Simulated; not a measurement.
**Al_C in C (Fd-3m), charge +1**

One charge state (+1) of a substitutional impurity in C (Fd-3m), run in a cell of 128 host atoms with 1 C taken out and 1 Al put in.

Calculated with an electronic-structure code; plane-wave PAW DFT, PBEsol; relaxation and single points of a defect supercell at fixed charge in a uniform background.

**1. Starting point**

The cell holds 128 atoms: 127 C and 1 Al. Cell: a = 10.052 Å, b = 10.052 Å, c = 10.052 Å, α = 60.0°, β = 60.0°, γ = 60.0°. It derives from C (space group Fd-3m). Nearest the centre at fractional (0.500, 0.500, 0.500): Al85 at 0.00 Å, C86 at 1.54 Å, C54 at 1.54 Å, C78 at 1.54 Å, C84 at 1.54 Å, C53 at 2.51 Å, C55 at 2.51 Å, C83 at 2.51 Å. The cell carries charge +1.

Screening for the image-charge correction: ε∞ = 5.87, ε0 = 5.87, from a response run on this crystal (DFPT, PBEsol) at that run's own cell.

The cell's shortest repeat is 10.1 Å.

**2. Geometry, PBEsol**

Random displacements of about 0.05 Å break the site symmetry at the start, so that the relaxation can reach a distorted minimum if there is one. Forces are taken at one point at (¼, ¼, ¼). The cell holds 1 electron fewer than the neutral one, with a uniform background that keeps it neutral on the whole.

File qp1.relax/input.yaml:

```yaml
crystal:
  lattice:
    - [0.0, 7.10752372, 7.10752372]
    - [7.10752372, 0.0, 7.10752372]
    - [7.10752372, 7.10752372, 0.0]
  atoms:
    - { symbol: C, position: [0.0, 0.0, 0.0] }
    - { symbol: C, position: [0.0625, 0.0625, 0.0625] }
[... 19 atom lines left out ...]
    - { symbol: C, position: [0.0625, 0.5625, 0.5625] }
[... 1 atom line left out ...]
    - { symbol: C, position: [0.0625, 0.5625, 0.8125] }
[... 21 atom lines left out ...]
    - { symbol: C, position: [0.3125, 0.3125, 0.5625] }
    - { symbol: C, position: [0.25, 0.25, 0.75] }
    - { symbol: C, position: [0.3125, 0.3125, 0.8125] }
[... 3 atom lines left out ...]
    - { symbol: C, position: [0.3125, 0.5625, 0.3125] }
    - { symbol: C, position: [0.25, 0.5, 0.5] }
    - { symbol: C, position: [0.3125, 0.5625, 0.5625] }
    - { symbol: C, position: [0.25, 0.5, 0.75] }
    - { symbol: C, position: [0.3125, 0.5625, 0.8125] }
[... 2 atom lines left out ...]
    - { symbol: C, position: [0.25, 0.75, 0.25] }
    - { symbol: C, position: [0.3125, 0.8125, 0.3125] }
    - { symbol: C, position: [0.25, 0.75, 0.5] }
    - { symbol: C, position: [0.3125, 0.8125, 0.5625] }
    - { symbol: C, position: [0.25, 0.75, 0.75] }
[... 6 atom lines left out ...]
    - { symbol: C, position: [0.5625, 0.0625, 0.5625] }
[... 1 atom line left out ...]
    - { symbol: C, position: [0.5625, 0.0625, 0.8125] }
[... 3 atom lines left out ...]
    - { symbol: C, position: [0.5625, 0.3125, 0.3125] }
    - { symbol: C, position: [0.5, 0.25, 0.5] }
    - { symbol: C, position: [0.5625, 0.3125, 0.5625] }
    - { symbol: C, position: [0.5, 0.25, 0.75] }
    - { symbol: C, position: [0.5625, 0.3125, 0.8125] }
[... 1 atom line left out ...]
    - { symbol: C, position: [0.5625, 0.5625, 0.0625] }
    - { symbol: C, position: [0.5, 0.5, 0.25] }
    - { symbol: C, position: [0.5625, 0.5625, 0.3125] }
    - { symbol: Al, position: [0.5, 0.5, 0.5] }
    - { symbol: C, position: [0.5625, 0.5625, 0.5625] }
    - { symbol: C, position: [0.5, 0.5, 0.75] }
    - { symbol: C, position: [0.5625, 0.5625, 0.8125] }
[... 1 atom line left out ...]
    - { symbol: C, position: [0.5625, 0.8125, 0.0625] }
    - { symbol: C, position: [0.5, 0.75, 0.25] }
    - { symbol: C, position: [0.5625, 0.8125, 0.3125] }
    - { symbol: C, position: [0.5, 0.75, 0.5] }
    - { symbol: C, position: [0.5625, 0.8125, 0.5625] }
[... 7 atom lines left out ...]
    - { symbol: C, position: [0.8125, 0.0625, 0.5625] }
[... 4 atom lines left out ...]
    - { symbol: C, position: [0.75, 0.25, 0.25] }
    - { symbol: C, position: [0.8125, 0.3125, 0.3125] }
    - { symbol: C, position: [0.75, 0.25, 0.5] }
    - { symbol: C, position: [0.8125, 0.3125, 0.5625] }
    - { symbol: C, position: [0.75, 0.25, 0.75] }
[... 2 atom lines left out ...]
    - { symbol: C, position: [0.8125, 0.5625, 0.0625] }
    - { symbol: C, position: [0.75, 0.5, 0.25] }
    - { symbol: C, position: [0.8125, 0.5625, 0.3125] }
    - { symbol: C, position: [0.75, 0.5, 0.5] }
[... 5 atom lines left out ...]
    - { symbol: C, position: [0.75, 0.75, 0.25] }
[... 4 atom lines left out ...]
    - { symbol: C, position: [0.8125, 0.8125, 0.8125] }
  host:
    repeats: [4, 4, 4]
    atoms:
      - { symbol: C, position: [0.0, 0.0, 0.0] }
      - { symbol: C, position: [0.25, 0.25, 0.25] }
total_charge: 1
basis:
  ecutwfc: 420
  xc_grid: 2
hamiltonian:
  xc: pbesol
  pseudopotentials: { kind: paw, paw: { folder: soft_1 }, xc_functional: pbe }
kpoints:
  mp_grid: { grid: [1, 1, 1], shift: [0.25, 0.25, 0.25] }
scf:
  occupations: { method: fixed }
  max_iter: 80
output:
  forces: true
  charged_corrections:
    epsilon: 5.87
    static_epsilon: 5.87
    defect_position: [0.5, 0.5, 0.5]
relax:
  f_tol: 0.02
  max_steps: 80
  random_displacement: { amplitude: 0.05, seed: 6933 }
checkpoint:
  write: "../qp1.relax.run"
  compress: false
  write_wavefunctions: true
  write_every: 100000
```

Launch:

```console
dft run input.yaml --threads 4 --pin off --max-ram 7536MiB --backend cpu --events-out ev --progress --plain --runs-dir out
```

Numbers of over 12 decimals in the logs are rounded to 6 here.

The program printed:

```text
[... repeated set-up lines and file paths are left out, and long positions are rounded to six places ...]
Engine: dft, aarch64-unknown-linux-gnu
Pseudopotentials: kind: paw
Pseudopotential: C, paw, valence charge 4, recommended cutoff 420 eV (normal), soft_1/C.paw
Pseudopotential: Al, paw, valence charge 3, recommended cutoff 420 eV (normal), soft_1/Al.paw
Functional definition: PBEsol
  exchange = pbesol_x
  correlation = pbesol_c
Crystal: 128 atoms, lattice volume = 718.100 Å³
Basis set: ecut = 420 eV, 14163 PW (Γ), exchange–correlation on 144×144×144 points (8 copies of the dense FFT grid, shifted against one another)
Bands: 383, of which v1, the nominal top of the filled ones, is band 255 counted from 1 (254 counted from 0)
Symmetry: 1 space group operations
k-points: 1
Non-local potential: C, projectors of the file, l = 0: 2, l = 1: 2, l = 2: 1
Non-local potential: Al, projectors of the file, l = 0: 2, l = 1: 2, l = 2: 1
PAW form: soft (Blöchl's): semilocal exchange-correlation on the pseudo side does not see the compensation charge
PAW frozen core: C, regenerated for the run's functional, and the local potential with it (the file was generated under x = pbe(κ = 0.804, μ = 0.219515), c = pbe(β = 0.066725))
PAW frozen core: Al, regenerated for the run's functional, and the local potential with it (the file was generated under x = pbe(κ = 0.804, μ = 0.219515), c = pbe(β = 0.066725))
PAW one-centre angular grid: C, 110 points (default); XC on 64 Gauss nodes
PAW one-centre angular grid: Al, 110 points (default); XC on 64 Gauss nodes
Initial density: superposition of atomic densities (chi_scale 0.1, normalization cell, long waves kept (reshape's long-wave potential 0.15 eV rms))
Initial wavefunctions: pseudopotential atomic-orbital guess
Functional: x = pbesol(κ = 0.804, μ = 0.123457), c = pbesol(β = 0.046)
SCF iter   1: F=—  HF=-31885.763350 eV  |F-HF|=—  |Δ(HF+E_count)|=         —  Δρ=1.46e-1  dr2=1.25e2  ethr=3.10e-3  ⟨swp⟩=4.0  Hψ=1299  notcnv=0  defer=122
preconditioner: auto → Resta (q_TF=auto, 2.577 Å⁻¹)  ε∞=4.3  [insulator: Δε(μ)=0.244 eV  Ē_g=17.165 eV  n_scr=180 (ndim 8)  ℏωp=31.3 eV  f_vac=0.000  ε∞_Penn≈4.3]
SCF iter   2: F=—  HF=-31852.102487 eV  |F-HF|=—  |Δ(HF+E_count)|=    3.37e1  Δρ=7.70e-2  dr2=3.16e1  ethr=3.10e-3  ⟨swp⟩=3.0  Hψ=659  notcnv=0  defer=123
SCF iter   3: F=—  HF=-31840.124971 eV  |F-HF|=—  |Δ(HF+E_count)|=    1.20e1  Δρ=1.14e-2  dr2=9.65e-1  ethr=3.10e-3  ⟨swp⟩=2.0  Hψ=526  notcnv=0  defer=124
SCF iter   4: F=—  HF=-31840.064577 eV  |F-HF|=—  |Δ(HF+E_count)|=   6.04e-2  Δρ=4.74e-3  dr2=2.03e-1  ethr=1.89e-4  ⟨swp⟩=4.0  Hψ=639  notcnv=0  defer=126
SCF iter   5: F=—  HF=-31840.090687 eV  |F-HF|=—  |Δ(HF+E_count)|=   2.61e-2  Δρ=3.67e-3  dr2=1.51e-1  ethr=3.98e-5  ⟨swp⟩=3.0  Hψ=467  notcnv=0  defer=126
SCF iter   6: F=—  HF=-31840.078589 eV  |F-HF|=—  |Δ(HF+E_count)|=   1.21e-2  Δρ=1.45e-3  dr2=3.18e-2  ethr=2.96e-5  ⟨swp⟩=2.0  Hψ=303  notcnv=0  defer=126
SCF iter   7: F=—  HF=-31840.074823 eV  |F-HF|=—  |Δ(HF+E_count)|=   3.77e-3  Δρ=5.29e-4  dr2=3.82e-3  ethr=6.23e-6  ⟨swp⟩=2.0  Hψ=309  notcnv=0  defer=126
SCF iter   8: F=—  HF=-31840.073770 eV  |F-HF|=—  |Δ(HF+E_count)|=   1.05e-3  Δρ=7.39e-5  dr2=2.69e-5  ethr=7.50e-7  ⟨swp⟩=2.0  Hψ=429  notcnv=0  defer=125
SCF iter   9: F=-31840.073787 eV  HF=-31840.073788 eV  |F-HF|=4.74e-7  |Δ(HF+E_count)|=   1.74e-5  Δρ=1.94e-5  dr2=2.18e-6  ethr=1.96e-9  ⟨swp⟩=4.0  Hψ=1022  notcnv=0
SCF 1 converged in 9 iterations: F = -31840.073787 eV  dr2 = 2.18e-6
  greatest PAW one-centre occupation: 0.744 electrons in one spin orbital (limit 2), on the Al atom at site 84 (counted from 0), in its partial waves of l = 0
relax step   1: F+E_penalty+E_count = -31840.07378713 eV  Δ(F+E_penalty+E_count) = +0.000e0 eV  max|allowed force component| = 1.090e1 eV/Å  Δτ_max = 0.0000 Å  (9 SCF iters, dr2 threshold 1.00e-5 eV, accepted)
[... the SCF cycles and remarks between the steps are left out from here to the last step ...]
relax step   2: F+E_penalty+E_count = -31850.31667505 eV  Δ(F+E_penalty+E_count) = -1.024e1 eV  max|allowed force component| = 5.070e0 eV/Å  Δτ_max = 0.1271 Å  (9 SCF iters, dr2 threshold 1.00e-4 eV, accepted)
relax step   3: F+E_penalty+E_count = -31852.98942009 eV  Δ(F+E_penalty+E_count) = -2.673e0 eV  max|allowed force component| = 1.465e0 eV/Å  Δτ_max = 0.1075 Å  (14 SCF iters, dr2 threshold 1.00e-4 eV, accepted)
relax step   4: F+E_penalty+E_count = -31852.97550399 eV  Δ(F+E_penalty+E_count) = +1.392e-2 eV  max|allowed force component| = 1.272e0 eV/Å  Δτ_max = 0.0623 Å  (9 SCF iters, dr2 threshold 1.00e-4 eV, rejected (line search))
relax step   5: F+E_penalty+E_count = -31853.12197079 eV  Δ(F+E_penalty+E_count) = -1.326e-1 eV  max|allowed force component| = 4.970e-1 eV/Å  Δτ_max = 0.0311 Å  (12 SCF iters, accepted)
relax step   6: F+E_penalty+E_count = -31853.13937325 eV  Δ(F+E_penalty+E_count) = -1.740e-2 eV  max|allowed force component| = 5.407e-2 eV/Å  Δτ_max = 0.0156 Å  (7 SCF iters, dr2 threshold 2.06e-5 eV, accepted)
relax step   7: F+E_penalty+E_count = -31853.13987217 eV  Δ(F+E_penalty+E_count) = -4.989e-4 eV  max|allowed force component| = 3.814e-2 eV/Å  Δτ_max = 0.0014 Å  (10 SCF iters, accepted)
relax step   8: F+E_penalty+E_count = -31853.13835310 eV  Δ(F+E_penalty+E_count) = +1.519e-3 eV  max|allowed force component| = 9.536e-2 eV/Å  Δτ_max = 0.0052 Å  (8 SCF iters, rejected (line search))
relax step   9: F+E_penalty+E_count = -31853.14024042 eV  Δ(F+E_penalty+E_count) = -3.683e-4 eV  max|allowed force component| = 3.531e-2 eV/Å  Δτ_max = 0.0019 Å  (7 SCF iters, accepted)
relax step  10: F+E_penalty+E_count = -31853.14050702 eV  Δ(F+E_penalty+E_count) = -2.666e-4 eV  max|allowed force component| = 2.207e-2 eV/Å  Δτ_max = 0.0022 Å  (10 SCF iters, dr2 threshold 6.20e-7 eV, accepted)
SCF iter   1: F=—  HF=-31853.141825 eV  |F-HF|=—  |Δ(HF+E_count)|=         —  Δρ=9.53e-4  dr2=1.26e-2  ethr=3.75e-5  ⟨swp⟩=3.0  Hψ=466  notcnv=0  defer=121
SCF iter   2: F=—  HF=-31853.147470 eV  |F-HF|=—  |Δ(HF+E_count)|=   5.64e-3  Δρ=3.09e-3  dr2=1.40e-1  ethr=2.48e-6  ⟨swp⟩=2.0  Hψ=442  notcnv=0  defer=124
SCF iter   3: F=—  HF=-31853.141382 eV  |F-HF|=—  |Δ(HF+E_count)|=   6.09e-3  Δρ=1.66e-4  dr2=4.20e-4  ethr=2.48e-6  ⟨swp⟩=2.0  Hψ=360  notcnv=0  defer=126
SCF iter   4: F=—  HF=-31853.141211 eV  |F-HF|=—  |Δ(HF+E_count)|=   1.71e-4  Δρ=7.23e-5  dr2=7.23e-5  ethr=8.24e-8  ⟨swp⟩=2.0  Hψ=448  notcnv=0  defer=121
SCF iter   5: F=—  HF=-31853.140559 eV  |F-HF|=—  |Δ(HF+E_count)|=   6.52e-4  Δρ=5.20e-5  dr2=4.15e-5  ethr=1.42e-8  ⟨swp⟩=3.0  Hψ=464  notcnv=0  defer=121
SCF iter   6: F=—  HF=-31853.140557 eV  |F-HF|=—  |Δ(HF+E_count)|=   2.33e-6  Δρ=2.34e-5  dr2=8.43e-6  ethr=8.14e-9  ⟨swp⟩=2.0  Hψ=263  notcnv=0  defer=121
SCF iter   7: F=—  HF=-31853.140556 eV  |F-HF|=—  |Δ(HF+E_count)|=   8.20e-7  Δρ=6.69e-6  dr2=6.27e-7  ethr=1.65e-9  ⟨swp⟩=2.0  Hψ=265  notcnv=0  defer=121
SCF iter   8: F=—  HF=-31853.140556 eV  |F-HF|=—  |Δ(HF+E_count)|=   8.76e-8  Δρ=3.36e-6  dr2=1.65e-7  ethr=1.23e-10  ⟨swp⟩=2.0  Hψ=313  notcnv=0  defer=121
SCF iter   9: F=-31853.140556 eV  HF=-31853.140556 eV  |F-HF|=2.22e-8  |Δ(HF+E_count)|=   1.89e-8  Δρ=1.31e-6  dr2=2.50e-8  ethr=1.96e-11  ⟨swp⟩=3.0  Hψ=810  notcnv=0
SCF 11 converged in 9 iterations: F = -31853.140556 eV  dr2 = 2.50e-8
relax step  11: F+E_penalty+E_count = -31853.14055578 eV  Δ(F+E_penalty+E_count) = -4.876e-5 eV  max|allowed force component| = 9.285e-3 eV/Å  Δτ_max = 0.0009 Å  (9 SCF iters, accepted)
NSCF: frozen V_eff on 1 k-points
the band table was solved once a step of the walk had ended and its energy, with any forces and stress, was formed, with the checks that follow a solve (1853 applications of the Hamiltonian). They found nothing against the state; [...]
SCF converged after 9 iterations
Free energy (F): -31853.140556 eV
Harris-Foulkes:  -31853.140556 eV  (|F-HF|=2.22e-8)
Internal energy: -31853.140556 eV  (E = F + TS)
E sigma→0 (E₀):  -31853.140556 eV
Fermi energy:    13.852965 eV
--- Per-component energies (eV) ---
  E_band       = 2313.370989
  E_kinetic    = 11478.731916
  E_local      = -7067.796944  (includes V_loc(G=0)·N_el)
  E_nonlocal   = 2933.112088
  E_hartree    = 1732.484142
  E_xc         = -6063.987471
  E_vxc        = -7495.321936  (∫ρ·V_xc dr)
  E_paw        = -12663.374938  (= ΣΔE_a)
  E_vpaw       = -1000.324459  (= ΣTr[D̂ρ^β])
  E_aug_tail   = 0.002590  (compensation charges beyond the density's cutoff)
  E_ewald      = -22205.010840
  E_core_change = 2.698901  (= ΣΔE_core)
  E_smearing   = -0.000000  (= −TS)
  E_closure    = 0.000000  (closes the sum)
  E_deformation_potential = 21.984748  (in the stress; not in F)
  Σ components = -31853.140556   (vs F -31853.140556, Δ=0.00e0)
--- Forces (eV/Å), atoms counted from 1 ---
  atom   1  C     -0.00000668    -0.00211166    -0.00065735
  atom   2  C      0.00096359    -0.00004511     0.00161973
  [... 50 atoms left out ...]
  atom  53  C      0.00068305    -0.00068799    -0.00235592
  atom  54  C     -0.00458513     0.00558349     0.00033496
  atom  55  C      0.00056198    -0.00135663    -0.00089423
  [... 5 atoms left out ...]
  atom  61  C     -0.00088801     0.00202260    -0.00021885
  [... 16 atoms left out ...]
  atom  78  C     -0.00180128     0.00179282     0.00549338
  atom  79  C      0.00081773    -0.00426744     0.00338252
  [... 4 atoms left out ...]
  atom  84  C     -0.00740670     0.00340039     0.00212599
  atom  85  Al     0.00928533    -0.00374620    -0.00504457
  atom  86  C      0.00068508     0.00136383    -0.00094936
  atom  87  C      0.00060817     0.00010241     0.00056786
  [... 41 atoms left out ...]
  max |Σ_I F_I| component: 5.56e-5 eV/Å
--- Charged-cell corrections in eV (Makov–Payne, q = +1.000 e, ε = 5.870) ---
  F (periodic)     = -31853.140556  (uncorrected; the corrections below are reported, never added to it)
  E_corr1          = +0.395605  (monopole, q²α_M/2εL)
  F Makov-Payne    = -31852.744951  (F + E_corr1; no measured alignment; for a localised charge, not one spread in a band: unchecked)
  no potential alignment in this run, which stands beside a crystal: run the host's input off dft write-host-input, and read the two finished runs by dft place-levels (neither reads a slab, a wire or a sheet, whose cell leaves a vacuum)
--- Band table (eV) ---
  k-point 0: bands = ["-8.0003", "-7.1356", "-6.6270", "-6.5861", [... 375 left out ...] "24.5092", "24.5147", "24.5268", "24.5522"]
--- Relaxed structure (11 steps of the walk, 9 accepted, 0 SCFs on fresh bases) ---
  F+E_penalty+E_count = -31853.14055578 eV   max|allowed force component| = 9.285e-3 eV/Å
  atoms:
    - { symbol: C, position: [0.000259, -0.000505, 8.43914563917368e-5] }
    - { symbol: C, position: [0.062371, 0.062119, 0.062708] }
    [... 50 atoms left out ...]
    - { symbol: C, position: [0.246800, 0.499779, 0.500343] }
    - { symbol: C, position: [0.279591, 0.572141, 0.572685] }
    - { symbol: C, position: [0.249515, 0.498867, 0.751501] }
    [... 5 atoms left out ...]
    - { symbol: C, position: [0.249497, 0.750946, 0.499436] }
    [... 16 atoms left out ...]
    - { symbol: C, position: [0.569741, 0.282200, 0.574456] }
    - { symbol: C, position: [0.502241, 0.242678, 0.753812] }
    [... 4 atoms left out ...]
    - { symbol: C, position: [0.569728, 0.573881, 0.282809] }
    - { symbol: Al, position: [0.503223, 0.498656, 0.499266] }
    - { symbol: C, position: [0.571742, 0.571692, 0.572256] }
    - { symbol: C, position: [0.502314, 0.500520, 0.753235] }
    [... 41 atoms left out ...]
```

Run time: 3.5 min. Hardware: 4 threads of Arm Neoverse V1, shared host; peak memory 1.8 GiB.

Step by step:

```csv
step,energy less that of the first step (eV),largest force component (eV/Å)
1,0.0000,10.9014
2,-10.2429,5.0701
3,-12.9156,1.4647
4,-12.9017,1.2718
5,-13.0482,0.4970
6,-13.0656,0.0541
7,-13.0661,0.0381
8,-13.0646,0.0954
9,-13.0665,0.0353
10,-13.0667,0.0221
11,-13.0668,0.0093
```

Relaxation steps 4, 8 were tried and not accepted.

The atoms that moved most (Å, from the sites as typed, ahead of the random displacement, the mean shift of all atoms taken out):

```csv
atom,dx,dy,dz,length
C54,0.143,-0.164,-0.163,0.272
C78,-0.128,0.134,-0.162,0.246
C84,-0.128,-0.162,0.134,0.246
C86,0.137,0.133,0.133,0.232
C79,-0.023,0.041,-0.034,0.058
C91,-0.023,-0.034,0.041,0.058
C117,0.023,0.036,0.036,0.056
C87,0.029,0.037,0.022,0.052
```

The largest force component ends at 0.0093 eV/Å, within the tolerance of 0.02 eV/Å. The energy fell by 13.07 eV, counted from the randomly displaced start.

Neighbours of Al85 at the end:

```csv
atom,distance (Å)
C86,1.761
C78,1.777
C84,1.777
C54,1.835
C109,2.524
C115,2.524
C117,2.543
C55,2.543
C61,2.543
C87,2.558
C77,2.558
C83,2.558
C93,2.558
C79,2.566
C91,2.566
C53,2.566
```

(Continued in part 2 of 2.)

[Logs are printed without paths, hosts, clocks, repeated set-up lines and the standing remarks that a program may print on its own settings, such as how far it seeks lower states.]

[Hosts, paths, dates, database ids (printed as entryN), source tags and the programs' standing remarks are cut or masked in the printed files.]

[A defect's name tells the site on which it was built; relaxed atoms can leave that site.]

[For some hosts the program warned that the k-mesh of the response run may be too coarse for force constants and the static dielectric constant; such warnings are not shown here.]
